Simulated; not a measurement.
# SrGe2N2 (model structure): convergence and level of theory in optics, part 2 of 2

How far do the settings move the optical read-outs of SrGe2N2 (model structure)? The structure is a model built here, which may or may not match a known phase.

DFT, PBE, plane-wave PAW, default files, scalar-relativistic, independent-particle optical response without local fields.

So far. Step 4 (Spin-orbit coupling): The static polarisability stays at 6.02 Å, the least direct gap stays at 1.95 eV, the onset stays at 2.52 eV and the strongest peak stays at 4.96 eV, at 10 times the base run's time. Step 5 (Coarser mesh, 6×6×1): The static polarisability stays at 6.02 Å, the least direct gap goes from 1.95 to 1.93 eV, the onset stays at 2.52 eV and the strongest peak stays at 4.96 eV, in 39 % of the base run's time.

## (7) Open boundary along the normal

Images of the sheet along the normal can still act on each other, so their distance or their coupling is changed.

Contents of input.yaml:

```yaml
crystal:
  lattice:
    - [3.2843628751, 5.7e-09, 0.0]
    - [-1.6421814425, 2.8443416822, 0.0]
    - [0.0, 0.0, 20.66]
  atoms:
    - { symbol: Sr, position: [0.6666666667, 0.3333333333, 0.5] }
    - { symbol: Ge, position: [0.0, 0.0, 0.363083812] }
    - { symbol: Ge, position: [0.3333333333, 0.6666666667, 0.636916188] }
    - { symbol: "N", position: [0.0, 0.0, 0.584407828] }
    - { symbol: "N", position: [0.3333333333, 0.6666666667, 0.415592172] }
  periodic: [true, true, false]
kpoints:
  mp_grid: { grid: [9, 9, 1] }
scf:
  occupations: { method: fixed }
hamiltonian:
  xc: pbe
  pseudopotentials: { kind: paw }
output:
  optics:
    e_range: [0, 15]
    de: 0.05
    sigma: 0.15
    nscf_kmesh: { grid: [15, 15, 1] }
    bands: { spectra_wanted_up_to: 15 }
```

Run with:

```sh
> dft run input.yaml --threads 4 --pin off --max-ram 8192MiB --backend cpu --events-out ev --progress --plain --runs-dir out
```

Numbers of over 12 decimals in the logs are rounded to 6 here.

The program printed:

```text
[...]
Crystal: 5 atoms, lattice volume = 328.037 Å³
Basis set: ecut = 420 eV, 6537 PW (Γ)
Bands: 29, of which v1, the nominal top of the filled ones, is band 24 counted from 1 (23 counted from 0)
[...]
k-points: 12 of 81
[...]
SCF 1 converged in 11 iterations: F = -12902.518859 eV  dr2 = 3.39e-12
[...]
SCF converged after 11 iterations
Free energy (F): -12902.518859 eV
[...]
Fermi energy:    -5.614335 eV
[...]
(head of the table of spectra)
# eps_inf(xx yy zz) = 3.154595 3.154595 2.560811
# eps_inf_bands = all
# eps_inf_summed_bands(xx yy zz) = 3.136923 3.136923 2.542815
# eps_inf_completed(xx yy zz) = 3.154595 3.154595 2.560811
# k_sum = mesh_cells
# eps2_relative_error = 0.0009
# eps_inf_relative_error = 0.0040
# f_sum_n_eff(xx yy zz) = 24.156818 24.156818 24.060650 of n_electrons = 48.000000
# f_sum_n_eff_momentum_only(xx yy zz) = 25.349520 25.349520 25.195666
# n_bands = 88
# n_bands_set_by = photon_energy
# valid_up_to_ev = 22.457640
# evaluated_top_ev = 59.700000
# all_electron_strengths = true
# band_completion = completed
# lanczos_steps = 6
# wanted_up_to_ev = 15.000000
# change_inside_cells = 0.0003 (estimated)
```

Wall time 41 s (4 threads of Arm Neoverse V2, shared host); peak memory 1.3 GiB.

This step gave:

* static polarisability along x: 6.021 Å
* least direct gap on the mesh: 1.952 eV
* bands summed: 88
* spectra valid up to: 22.46 eV
* program's estimate of the k-sum error in Im epsilon: 0.09 %
* electrons in the f-sum: 24.16

The absorbance of the free sheet has structure finer than the step of the table below, so its rows give means over 0.5 eV, whole bins alone (the curve runs from 0 to 15 eV). Peaks (eV: height): base run 3.85: 22.3, 4.95: 26.1, 5.80: 25.2, 6.60: 23.7; open boundary along the normal 3.85: 22.3, 4.95: 26.1, 5.80: 25.2, 6.60: 23.8.

The runs together. Table of absorbance of the free sheet by photon energy; means over each step:

```tsv
photon energy (eV)	base run (%)	open boundary along the normal (%)
1.5	0.00105	0.00105
2.0	0.139	0.139
2.5	0.887	0.887
3.0	9.24	9.24
3.5	19.9	19.9
4.0	20.5	20.5
4.5	17.5	17.5
5.0	24.2	24.2
5.5	22.9	22.9
6.0	20.7	20.7
6.5	19.7	19.6
7.0	15.4	15.5
7.5	14.5	14.5
8.0	11.3	11.3
8.5	9.71	9.70
9.0	8.62	8.70
9.5	9.80	9.72
10.0	8.72	8.73
10.5	5.70	5.73
11.0	4.32	4.20
11.5	4.63	4.89
12.0	5.02	4.82
12.5	4.95	4.99
13.0	5.38	5.32
13.5	4.18	4.51
14.0	4.63	4.26
14.5	4.14	4.09
```

The static polarisability stays at 6.02 Å, the least direct gap stays at 1.95 eV, the onset stays at 2.52 eV and the strongest peak stays at 4.96 eV, at 1.8 times the base run's time.

## (8) Sum at the mesh points, 13×13×1

Without k·p interpolation the sum runs over the mesh points alone, as most programs do it; it is cheaper and noisier.

Changes to input.yaml since step 7:

```diff
@@ -11,3 +11,2 @@
     - { symbol: "N", position: [0.3333333333, 0.6666666667, 0.415592172] }
-  periodic: [true, true, false]
 kpoints:
@@ -24,3 +23,4 @@
     sigma: 0.15
-    nscf_kmesh: { grid: [15, 15, 1] }
+    nscf_kmesh: { grid: [13, 13, 1] }
+    kdotp_interpolation: "off"
     bands: { spectra_wanted_up_to: 15 }
```

The program printed:

```text
[...]
Crystal: 5 atoms, lattice volume = 193.003 Å³
Basis set: ecut = 420 eV, 3837 PW (Γ)
Bands: 29, of which v1, the nominal top of the filled ones, is band 24 counted from 1 (23 counted from 0)
[...]
k-points: 12 of 81
[...]
SCF 1 converged in 11 iterations: F = -12902.518761 eV  dr2 = 2.10e-12
[...]
SCF converged after 11 iterations
Free energy (F): -12902.518761 eV
[...]
Fermi energy:    0.685026 eV
[...]
(head of the table of spectra)
# eps_inf(xx yy zz) = 4.663569 4.663569 3.652890
# eps_inf_bands = all
# eps_inf_summed_bands(xx yy zz) = 4.631875 4.631875 3.620740
# eps_inf_completed(xx yy zz) = 4.663569 4.663569 3.652890
# k_sum = mesh_points (output.optics.kdotp_interpolation: off)
# eps_inf_relative_error = 0.0002
# f_sum_n_eff(xx yy zz) = 23.945476 23.945476 23.864399 of n_electrons = 48.000000
# f_sum_n_eff_momentum_only(xx yy zz) = 25.193732 25.193732 25.054609
# n_bands = 72
# n_bands_set_by = photon_energy
# valid_up_to_ev = 21.653963
# evaluated_top_ev = 58.600000
# all_electron_strengths = true
# band_completion = completed
# lanczos_steps = 8
# wanted_up_to_ev = 15.000000
```

Elapsed: 9.2 s, on 4 threads; peak memory 0.65 GiB; 33 s of CPU time.

This step gave:

- static polarisability along x: 6.023 Å
- bands summed: 72
- spectra valid up to: 21.65 eV
- electrons in the f-sum: 23.95

The sum runs over mesh points 0.17 Å⁻¹ apart with no interpolation, so peaks are partly noise of the mesh and static values carry its error.

The absorbance of the free sheet has structure finer than the step of the table below, so its rows give means over 0.5 eV, whole bins alone (the curve runs from 0 to 15 eV). Peaks (eV: height): base run 3.85: 22.3, 4.95: 26.1, 5.80: 25.2, 6.60: 23.7; sum at the mesh points, 13×13×1 3.60: 23.9, 4.95: 28.5, 5.75: 26.1, 6.55: 23.0.

The runs together. Table of absorbance of the free sheet by photon energy; means over each step:

```tsv
photon energy (eV)	base run (%)	sum at the mesh points, 13×13×1 (%)
1.5	0.00105	0.00125
2.0	0.139	0.123
2.5	0.887	0.830
3.0	9.24	9.41
3.5	19.9	20.4
4.0	20.5	19.0
4.5	17.5	17.9
5.0	24.2	25.1
5.5	22.9	21.7
6.0	20.7	21.6
6.5	19.7	19.0
7.0	15.4	15.4
7.5	14.5	14.6
8.0	11.3	11.7
8.5	9.71	9.41
9.0	8.62	8.90
9.5	9.80	9.48
10.0	8.72	9.11
10.5	5.70	5.29
11.0	4.32	4.55
11.5	4.63	4.63
12.0	5.02	4.88
12.5	4.95	5.00
13.0	5.38	5.61
13.5	4.18	3.79
14.0	4.63	4.83
14.5	4.14	4.08
```

The static polarisability stays at 6.02 Å and the least direct gap stays at 1.95 eV, in 40 % of the base run's time.

## (9) Runs side by side

Missteps, static runs and runs along another axis are left out of this table.

Times are for 4 threads of Arm Neoverse V2, shared host. The series side by side:

```tsv
no.	run	least direct gap on the mesh (eV)	static polarisability along x (Å)	time	memory (GiB)
1	spectrum	1.952	6.021	23 s	1.2
2	spin-orbit coupling	1.949	6.023	3.9 min	2.2
3	coarser mesh, 6×6×1	1.934	6.019	8.8 s	0.82
4	open boundary along the normal	1.952	6.021	41 s	1.3
5	sum at the mesh points, 13×13×1 (k not converged)	1.952	6.023	9.2 s	0.65
```

## (10) What came out

* static polarisability along x: 6.02 Å
* onset (0.5 % absorbance, or the direct gap if higher): 2.52 eV
* strongest absorbance peak: 4.96 eV
* peak absorbance: 26.1 %

The static polarisability changes by under 1 % in “spin-orbit coupling”, “sum at the mesh points, 13×13×1”, “coarser mesh, 6×6×1” and “open boundary along the normal”. The absorbance passes 0.5 % only at 2.52 eV, 0.57 eV above the least direct gap: the lowest transitions are weak or forbidden for this polarisation, or few states take part. Excitons and phonon-assisted transitions are missing, and so are local fields; PBE gaps are as a rule too small, which pulls the onset down and the polarisability up. In the base run ε includes the program's bounded estimate of what the bands above those summed add. In the base run the cell is 20.7 Å high, and the in-plane polarisability is (ε − 1) times that height over 4π; a run in another cell uses its own height.

[Logs are printed without paths, hosts, clocks, repeated set-up lines and the standing remarks that a program may print on its own settings, such as how far it seeks lower states.]

[Hosts, paths, dates, database ids (printed as entryN), source tags and the programs' standing remarks are cut or masked in the printed files.]
